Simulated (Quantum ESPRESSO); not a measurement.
## The valence band of KPF6 as photoemission sees it

What would valence photoemission of KPF6 look like, and what sets its shape?

Program: Quantum ESPRESSO 7.5. Level of theory: DFT, LDA, plane waves, ultrasoft GBRV pseudopotentials, scalar-relativistic. Results are calculated unless marked as measured.

This is a report of a sequence of runs, with most program output left out.

### 1. Starting point

Symmetry: R-3m, No. 166, trigonal system. Conventional cell: a = 5.147 Å, b = 5.147 Å, c = 14.010 Å, α = 90.00°, β = 90.00°, γ = 120.00°. Nearest to K lie 12 F at 2.93 Å. Nearest to P lie 6 F at 1.62 Å. F has 1 P at 1.62 Å and 2 K at 2.93 Å nearest. Farther neighbours and most contacts between anions are not listed.

### 2. The base run: self-consistent run

First the self-consistent run; potential, DOS and bands follow from it in later steps.

scf.in reads:

```
&control
  calculation = 'scf'
  prefix = 'pes'
  outdir = './tmp'
  pseudo_dir = './pp'
  tprnfor = .true.
  tstress = .true.
/
&system
  ibrav = 0
  nat = 8
  ntyp = 3
  ecutwfc = 40.0
  ecutrho = 200.0
  occupations = 'smearing'
  nbnd = 48
  smearing = 'fd'
  degauss = 0.00147
/
&electrons
  conv_thr = 4.8e-08
  mixing_beta = 0.5
  electron_maxstep = 120
/
ATOMIC_SPECIES
K 39.0983 k_lda_v1.4.uspp.F.UPF
P 30.9738 p_lda_v1.5.uspp.F.UPF
F 18.9984 f_lda_v1.4.uspp.F.UPF
CELL_PARAMETERS angstrom
 2.573384399 1.485744176 4.670025813
 -2.573384399 1.485744176 4.670025813
 0.000000000 -2.971488351 4.670025813
ATOMIC_POSITIONS crystal
K 0.500000000 0.500000000 0.500000000
P 0.000000000 0.000000000 0.000000000
F 0.081337980 0.637054720 0.081337980
F 0.081337980 0.081337980 0.637054720
F 0.637054720 0.081337980 0.081337980
F 0.362945280 0.918662020 0.918662020
F 0.918662020 0.918662020 0.362945280
F 0.918662020 0.362945280 0.918662020
K_POINTS automatic
6 6 6 0 0 0
```

Run with:

```
OMP_NUM_THREADS=1 mpirun -n 4 pw.x -nk 4 -in scf.in > scf.out
```

Elapsed: 20 s, on 4 MPI ranks of Intel Xeon Platinum 8375C at 2.90GHz (Ice Lake), shared host.

Numbers from this step:

| Item | Value |
| --- | --- |
| free energy | -4960.0960 eV |
| Fermi energy | 3.184 eV |
| pressure | -2.115 GPa |
| gap on the k-mesh | 7.289 eV |

At this level the gap is 7.29 eV on the k-mesh of the self-consistent run, which can miss the band edges.

### 3. The base run: levels for the DOS

The levels for the density of states are solved on the fixed potential, without another SCF cycle.

nscf.in, as its differences from scf.in of step 2:

```diff
@@ -1,3 +1,3 @@
 &control
-  calculation = 'scf'
+  calculation = 'nscf'
   prefix = 'pes'
@@ -5,4 +5,3 @@
   pseudo_dir = './pp'
-  tprnfor = .true.
-  tstress = .true.
+  verbosity = 'high'
 /
@@ -23,2 +22,3 @@
   electron_maxstep = 120
+  diago_full_acc = .true.
 /
@@ -42,2 +42,2 @@
 K_POINTS automatic
-6 6 6 0 0 0
+8 8 8 0 0 0
```

Run with:

```
OMP_NUM_THREADS=1 mpirun -n 4 pw.x -nk 4 -in nscf.in > nscf.out
```

Wall time 75 s (4 MPI ranks).

Numbers from this step:

```yaml
fermi_energy: 3.174 eV
```

### 4. Projected DOS and spectra

projwfc.x splits the states by atom and shell, which the spectra need, since each shell has its own cross section.

projwfc.in reads:

```
&projwfc
  prefix = 'pes'
  outdir = './tmp'
  filpdos = 'pes'
  ngauss = 0
  degauss = 0.00735
  DeltaE = 0.05
  Emin = -26.83
  Emax = 15.17
/
```

Run with:

```
OMP_NUM_THREADS=1 mpirun -n 4 projwfc.x -nk 4 -in projwfc.in > projwfc.out
```

Elapsed: 2.4 s, on 4 MPI ranks; 9 s of CPU time.

This step gave:

```
zero of energy                                 : valence-band maximum
gap from the DOS mesh                          : 7.288 eV
share of occupied states in no projected shell : 0.0069 of the occupied states in the window
```

The DOS has structure finer than the step of the table below, so its rows give means over 1 eV, whole bins alone (the curve runs from -25.5 to 14.9 eV). Peaks (eV: height): total -21.3: 28.4, -20.3: 17.3, -8.9: 28, -1.3: 19.2; F 2p -5.4: 9.45, -3.6: 12.4, -1.3: 18.9, -0.3: 14.2; K 3p -8.9: 26.9; F 2s -23.5: 6.63, -21.3: 22.5, -20.3: 16.9; P 3p -21.3: 4.74, -5.4: 1.73, 14.4: 4.04.

Table of DOS by E, zero at the valence-band maximum; means over each step; 7 of 9 lines; values in states/eV/cell:

| E (eV) | total | F 2p | K 3p | F 2s | P 3p | P 3s | K 4p |
| --- | --- | --- | --- | --- | --- | --- | --- |
| -24 | 0.707 | 0.0490 | 8.6e-5 | 0.449 | 3.0e-5 | 0.136 | 0.0580 |
| -23 | 1.29 | 0.0898 | 1.6e-4 | 0.824 | 6.0e-5 | 0.249 | 0.105 |
| -22 | 0.0454 | 8.9e-4 | 0 | 0.0353 | 0.00749 | 6.3e-6 | 0.00119 |
| -21 | 6.05 | 0.123 | 8.0e-4 | 4.82 | 0.995 | 6.1e-4 | 0.0753 |
| -20 | 3.91 | 0.0378 | 9.3e-4 | 3.82 | 9.1e-4 | 4.5e-4 | 0.0248 |
| -19 | 0 | 0 | 0 | 0 | 0 | 0 | 0 |
| -18 | 0 | 0 | 0 | 0 | 0 | 0 | 0 |
| -17 | 0 | 0 | 0 | 0 | 0 | 0 | 0 |
| -16 | 0 | 0 | 0 | 0 | 0 | 0 | 0 |
| -15 | 0 | 0 | 0 | 0 | 0 | 0 | 0 |
| -14 | 0 | 0 | 0 | 0 | 0 | 0 | 0 |
| -13 | 0 | 0 | 0 | 0 | 0 | 0 | 0 |
| -12 | 0 | 0 | 0 | 0 | 0 | 0 | 0 |
| -11 | 0 | 0 | 0 | 0 | 0 | 0 | 0 |
| -10 | 0 | 0 | 0 | 0 | 0 | 0 | 0 |
| -9 | 6.01 | 0.166 | 5.74 | 0.0210 | 0.00358 | 0.0302 | 0.0362 |
| -8 | 2.00 | 1.04 | 0.141 | 0.392 | 4.3e-4 | 0.378 | 0.0163 |
| -7 | 0 | 0 | 0 | 0 | 0 | 0 | 0 |
| -6 | 0.588 | 0.444 | 0 | 0.0479 | 0.0802 | 2.3e-5 | 0.00853 |
| -5 | 5.41 | 4.05 | 0 | 0.496 | 0.757 | 2.6e-4 | 0.0486 |
| -4 | 2.28 | 2.17 | 0 | 0.00260 | 0.00112 | 1.5e-4 | 0.0275 |
| -3 | 7.03 | 6.73 | 0 | 0.0411 | 0.00666 | 1.8e-4 | 0.0741 |
| -2 | 3.70 | 3.54 | 0 | 0.0193 | 0.00769 | 1.9e-4 | 0.0639 |
| -1 | 9.27 | 9.13 | 0 | 0.00898 | 0.00684 | 3.9e-4 | 0.0671 |
| 0 | 5.71 | 5.70 | 0 | 0.00215 | 0.00133 | 9.2e-5 | 0.00391 |
| 1 | 0 | 0 | 0 | 0 | 0 | 0 | 0 |
| 2 | 0 | 0 | 0 | 0 | 0 | 0 | 0 |
| 3 | 0 | 0 | 0 | 0 | 0 | 0 | 0 |
| 4 | 0 | 0 | 0 | 0 | 0 | 0 | 0 |
| 5 | 0 | 0 | 0 | 0 | 0 | 0 | 0 |
| 6 | 0 | 0 | 0 | 0 | 0 | 0 | 0 |
| 7 | 0.0279 | 0.00246 | 0 | 0.00559 | 6.5e-5 | 0.00397 | 0.00151 |
| 8 | 0.391 | 0.0539 | 0 | 0.0722 | 0.00315 | 0.0656 | 0.0620 |
| 9 | 1.28 | 0.311 | 0 | 0.168 | 0.00843 | 0.396 | 0.215 |
| 10 | 1.62 | 0.284 | 0 | 0.0702 | 0.0478 | 0.360 | 0.136 |
| 11 | 3.52 | 0.191 | 0 | 0.136 | 0.205 | 0.136 | 0.810 |
| 12 | 6.17 | 0.185 | 0 | 0.0974 | 0.332 | 0.125 | 0.680 |
| 13 | 4.30 | 0.127 | 0 | 0.0782 | 0.244 | 0.0311 | 0.852 |
| 14 | 4.21 | 0.617 | 0 | 0.229 | 1.67 | 0.0140 | 0.533 |

Simulated valence spectra by photon energy, shown to 13 eV, since a deeper line would dwarf them at some energies; the 100 % can be that line's tail at the edge; this run's widths, added to any smearing of the DOS itself: Gaussian 0.35 eV, Lorentzian 0.2 eV plus 0.08 an eV of depth. Table of intensity by binding energy, zero at the valence-band maximum; values in % of the maximum within 13 eV:

```csv
binding energy (eV),21.2 eV,60 eV,250 eV,1486.7 eV,5950 eV
-1.0,2.64,2.69,2.92,1.90,1.62
-0.5,6.51,6.56,6.79,3.73,2.49
0.0,48.0,48.0,48.0,22.7,10.9
0.5,53.8,53.8,53.8,25.4,12.3
1.0,74.4,74.5,74.5,35.2,17.0
1.5,85.4,85.4,85.6,40.9,20.5
2.0,28.9,29.0,29.5,15.2,9.09
2.5,36.2,36.3,37.2,19.6,12.3
3.0,44.1,44.3,45.1,23.2,13.7
3.5,50.7,50.9,51.6,26.1,14.8
4.0,18.6,18.9,20.1,12.2,9.25
4.5,12.0,12.4,14.8,12.5,13.0
5.0,26.6,27.7,34.3,31.5,35.0
5.5,26.9,28.0,35.0,32.4,36.0
6.0,8.82,9.59,13.0,13.5,15.4
6.5,3.53,4.49,7.48,9.83,11.8
7.0,2.02,3.78,8.00,12.7,16.0
7.5,1.48,5.83,13.9,24.3,32.5
8.0,-,9.46,25.7,46.6,60.8
8.5,-,8.55,40.0,75.3,80.8
9.0,-,7.84,49.7,94.8,94.2
9.5,-,3.81,22.8,43.4,43.8
10.0,-,1.87,9.70,18.4,19.5
10.5,-,1.18,5.38,10.3,11.6
11.0,-,0.858,3.58,6.95,8.36
11.5,-,0.684,2.69,5.34,6.87
12.0,-,0.579,2.20,4.51,6.17
12.5,-,0.513,1.92,4.09,5.91
```

Maxima picked by a test of local sharpness, so broad peaks and shoulders can be missing; peaks within 0.45 eV of a curve's cut are left out. Valence peaks, by row:

```csv
photon energy (eV),binding energy (eV),height (% of the maximum within 13 eV),main shell,its share (%)
21.2,5.234,32.65,F 2p,96.68
21.2,3.384,53.27,F 2p,99.89
21.2,1.284,100,F 2p,99.96
21.2,0.2342,73.39,F 2p,99.98
60,8.034,9.551,F 2p,72.3
60,5.234,33.89,F 2p,93.53
60,3.384,53.42,F 2p,99.6
60,1.284,100,F 2p,99.86
60,0.2342,73.38,F 2p,99.91
250,20.93,40.85,F 2s,94.38
250,8.884,52.49,K 3p,90.72
250,5.234,42.06,F 2p,74.85
250,3.384,54.11,F 2p,97.67
250,1.284,100,F 2p,99.2
250,0.2342,73.25,F 2p,99.41
1487,24.98,45.88,K 3s,71.19
1487,20.93,109.3,F 2s,95.87
1487,8.884,100,K 3p,92.44
1487,5.234,38.71,F 2s,49.62
1487,3.384,27.17,F 2p,88.75
1487,1.284,47.25,F 2p,95.78
1487,0.2342,34.28,F 2p,96.92
5950,25.03,124.8,K 3s,82.49
5950,20.93,184.5,F 2s,94.96
5950,8.834,100,K 3p,86.42
5950,5.234,43.05,F 2s,74.59
5950,3.384,15.19,F 2p,68.89
5950,2.784,14.09,F 2p,60.22
5950,1.284,22.85,F 2p,85.97
5950,0.2342,16.07,F 2p,89.71
```

The intensity has structure finer than the step of the table below, so its rows give means over 2 eV, whole bins alone (the curve runs from -25.5 to 1.44 eV). Peaks (eV: height): P K-beta -21.3: 64.9, -5.3: 100.0; P K-beta, E along x -21.3: 65.1, -5.3: 100; P K-beta, E along y -21.3: 65.1, -5.3: 100; P K-beta, E along z -21.3: 64.7, -5.3: 99.9; P L2,3 -23.5: 50.0, -8.0: 99.6.

Shapes are the site's partial DOS without matrix elements, which overweights lines from ligand s bands. Intensity against emission energy less the core level's binding energy, zero at the valence-band maximum; means over each step; 7 of 9 lines; values in % of the unpolarised maximum:

```
emission energy less the core level's binding energy (eV)  P K-beta  P K-beta, E along x  P K-beta, E along y  P K-beta, E along z  P L2,3    F K  F K, E along x
                                                      -24      11.6                 11.6                 11.6                 11.7    37.4  0.446           0.453
                                                      -22      47.0                 47.0                 47.0                 47.1    20.9  0.571           0.583
                                                      -20      35.3                 35.6                 35.6                 34.9    4.58  0.430           0.439
                                                      -18      8.43                 8.48                 8.48                 8.35    1.94  0.196           0.198
                                                      -16      3.46                 3.48                 3.48                 3.44    1.23  0.189           0.190
                                                      -14      2.09                 2.10                 2.10                 2.08    1.14  0.255           0.254
                                                      -12      1.76                 1.77                 1.77                 1.73    1.77  0.430           0.428
                                                      -10      2.34                 2.41                 2.41                 2.19    9.70   1.42            1.40
                                                       -8      5.74                 5.88                 5.88                 5.47    65.6   5.80            5.76
                                                       -6      55.3                 55.8                 55.8                 54.1    7.24   16.7            16.5
                                                       -4      32.6                 31.6                 31.6                 34.5    1.46   36.5            36.7
                                                       -2      5.12                 5.02                 5.02                 5.33   0.764   66.0            66.3
                                                        0      1.91                 1.85                 1.85                 2.02   0.436   46.7            46.4
```

Window up to 14.9 eV. Shell moments, by row:

```csv
element,shell,occupied states an atom,centre of occupied part (eV),rms width of occupied part (eV),centre up to the window's top (eV),rms width up to the window's top (eV)
K,3s,1.97,-25.17,0.0768,-25.17,0.0768
K,4s,0.1825,-9.999,9.355,8.973,6.886
K,3p,5.883,-8.871,0.2748,-8.871,0.2748
K,4p,0.6268,-12.21,9.658,8.536,9.61
P,3s,0.796,-15.53,7.706,-0.4451,13.57
P,3p,1.872,-13.85,8.031,3.494,14.2
F,2s,1.831,-19.75,4.506,-17.3,9.49
F,2p,5.545,-2.623,2.706,-1.769,4.366
```

Shapes are the site's partial DOS without matrix elements, which overweights lines from ligand s bands. Emission peaks, by row:

```csv
line,energy (eV),height (%)
P K-beta,-21.23,64.9
P K-beta,-5.284,100
"P K-beta, E along x",-21.23,65.12
"P K-beta, E along x",-5.284,100.2
"P K-beta, E along y",-21.23,65.12
"P K-beta, E along y",-5.284,100.2
"P K-beta, E along z",-21.28,64.74
"P K-beta, E along z",-5.234,100.2
"P L2,3",-23.48,50.04
"P L2,3",-7.984,100
F K,-7.984,7.501
F K,-5.234,32.29
F K,-3.234,58.21
F K,-1.284,100
"F K, E along x",-7.984,7.463
"F K, E along x",-5.234,32.06
"F K, E along x",-3.234,58.06
"F K, E along x",-1.284,100.1
"F K, E along y",-7.984,7.465
"F K, E along y",-5.234,32.06
"F K, E along y",-3.234,58.06
"F K, E along y",-1.284,100.1
"F K, E along z",-7.984,7.573
"F K, E along z",-5.284,32.8
"F K, E along z",-3.184,58.74
"F K, E along z",-1.234,99.91
```

Broadened DOS, unweighted empty DOS against E, zero at the valence-band maximum; read off at these points:

E (eV), broadened DOS, unweighted empty DOS (states/eV/cell) and a bar:
```
     6.50       0.00 
     7.00       0.01 
     7.50       0.16 #
     8.00       0.38 ##
     8.50       0.68 ###
     9.00       1.23 #####
     9.34       1.64 #######
     9.50       1.44 ######
    10.00       1.11 #####
    10.50       2.73 ############
    11.00       3.05 #############
    11.50       5.30 #######################
    12.00       6.35 ###########################
    12.34       7.00 ##############################
    12.50       6.83 #############################
    13.00       3.95 #################
    13.50       2.99 #############
    14.00       3.87 #################
```

Recipe: projected DOS times atomic cross section and asymmetry factor (unpolarised light, 54.7° from the beam), occupied states only, a Lorentzian width of 0.2 eV growing by 0.08 eV per eV of binding energy, and a resolution of 0.35 eV. Curves are cut 10 eV under the photon energy, above any shell that the free atom's threshold puts out of reach, or at the lower edge of the window: 7.8 eV at 21.2 eV, 25.5 eV at 60 eV, 25.5 eV at 250 eV, 25.5 eV at 1486.7 eV and 25.5 eV at 5950 eV. Matrix elements of the solid and inelastic losses aren't modelled, nor non-dipole terms, which matter above 3 keV.

How the area divides among the shells (%):

```
shell  21.2 eV  60 eV  250 eV  1486.7 eV  5950 eV
 K 3s      0.0    0.6     2.3        8.3     17.6
 K 3p      0.0    2.5    14.0       18.1     11.6
 P 3s      0.0    0.3     0.7        2.1      3.6
 F 2s      0.0    8.7    30.0       54.5     61.9
 F 2p     99.5   87.1    51.7       15.8      4.6
```

### 5. The base run: bands

The bands are solved at chosen points on the fixed potential.

bands.in, as its differences from nscf.in of step 3:

```diff
@@ -1,3 +1,3 @@
 &control
-  calculation = 'nscf'
+  calculation = 'bands'
   prefix = 'pes'
@@ -41,3 +41,12 @@
 F 0.918662020 0.362945280 0.918662020
-K_POINTS automatic
-8 8 8 0 0 0
+K_POINTS crystal
+87
+ 0.00000000 0.00000000 0.00000000 1
+ 0.04166667 0.04166667 0.04166667 1
+ 0.08333333 0.08333333 0.08333333 1
+ 0.12500000 0.12500000 0.12500000 1
+ 0.16666667 0.16666667 0.16666667 1
+ 0.20833333 0.20833333 0.20833333 1
+ ! [... 79 more points ...]
+ 0.04166667 0.00000000 0.04166667 1
+ 0.00000000 0.00000000 0.00000000 1
```

Run with:

```
OMP_NUM_THREADS=1 mpirun -n 4 pw.x -nk 4 -in bands.in > bands.out
```

Wall time 1.8 min (4 MPI ranks).

Numbers from this step:

```yaml
gap_on_the_path: 7.288 eV
least_direct_gap_on_the_path: 7.387 eV
valence_top_on_path: 3.00e-4 eV
```

Electronic bands along the path, in eV, zero at the valence-band maximum; v1 is the highest filled band, c1 the lowest empty one:

```
     point     v4     v3     v2     v1
         Γ  -0.93  -0.20  -0.20  -0.10
   halfway  -0.95  -0.13  -0.10  -0.10
         T  -0.96  -0.17   0.00   0.00
   halfway  -1.03  -0.28  -0.13  -0.03
        H2  -1.16  -0.42  -0.30  -0.13
jump to H0  -1.16  -0.42  -0.30  -0.13
   halfway  -1.10  -0.42  -0.26  -0.25
         L  -0.93  -0.43  -0.32  -0.16
   halfway  -0.95  -0.28  -0.27  -0.16
         Γ  -0.93  -0.20  -0.20  -0.10
   halfway  -1.04  -0.36  -0.23  -0.21
        S0  -1.10  -0.42  -0.36  -0.14
jump to S2  -1.10  -0.42  -0.36  -0.14
   halfway  -1.06  -0.43  -0.41  -0.06
         F  -0.96  -0.43  -0.43  -0.02
   halfway  -0.96  -0.31  -0.26  -0.10
         Γ  -0.93  -0.20  -0.20  -0.10
```

At this level the gap is 7.29 eV on the path.

### 6. A coarser DOS mesh: self-consistent run

A coarser mesh is cheaper; this run shows what it does to the DOS.

scf.in is that of step 2.

Run with:

```
OMP_NUM_THREADS=1 mpirun -n 4 pw.x -nk 4 -in scf.in > scf.out
```

The job ended after 19 s (4 MPI ranks; 75 s of CPU time).

This step gave:

- Fermi energy: 3.184 eV

The run ends at a pressure of -2.11 GPa, with forces up to 0.058 eV/Å.

### 7. A coarser DOS mesh: levels for the DOS

Changes to nscf.in since step 3:

```diff
@@ -42,2 +42,2 @@
 K_POINTS automatic
-8 8 8 0 0 0
+2 2 2 0 0 0
```

Run with:

```
OMP_NUM_THREADS=1 mpirun -n 4 pw.x -nk 4 -in nscf.in > nscf.out
```

Wall time 5.8 s (4 MPI ranks).

Numbers from this step:

| Item | Value |
| --- | --- |
| Fermi energy | 2.736 eV |

(Part 1 of 3 ends here.)

[Logs are printed without paths, hosts, clocks, repeated set-up lines and the standing remarks that a program may print on its own settings, such as how far it seeks lower states.]

[Hosts, paths, dates, database ids (printed as entryN), source tags and the programs' standing remarks are cut or masked in the printed files.]

[Maps of the electrostatic potential energy from the unnamed code leave out the sawtooth potential of an applied field or a dipole correction, so their vacuum need not be flat; work functions include it.]

[Peak lists hold at most the 14 tallest peaks of each spectrum; further lines can be left out.]
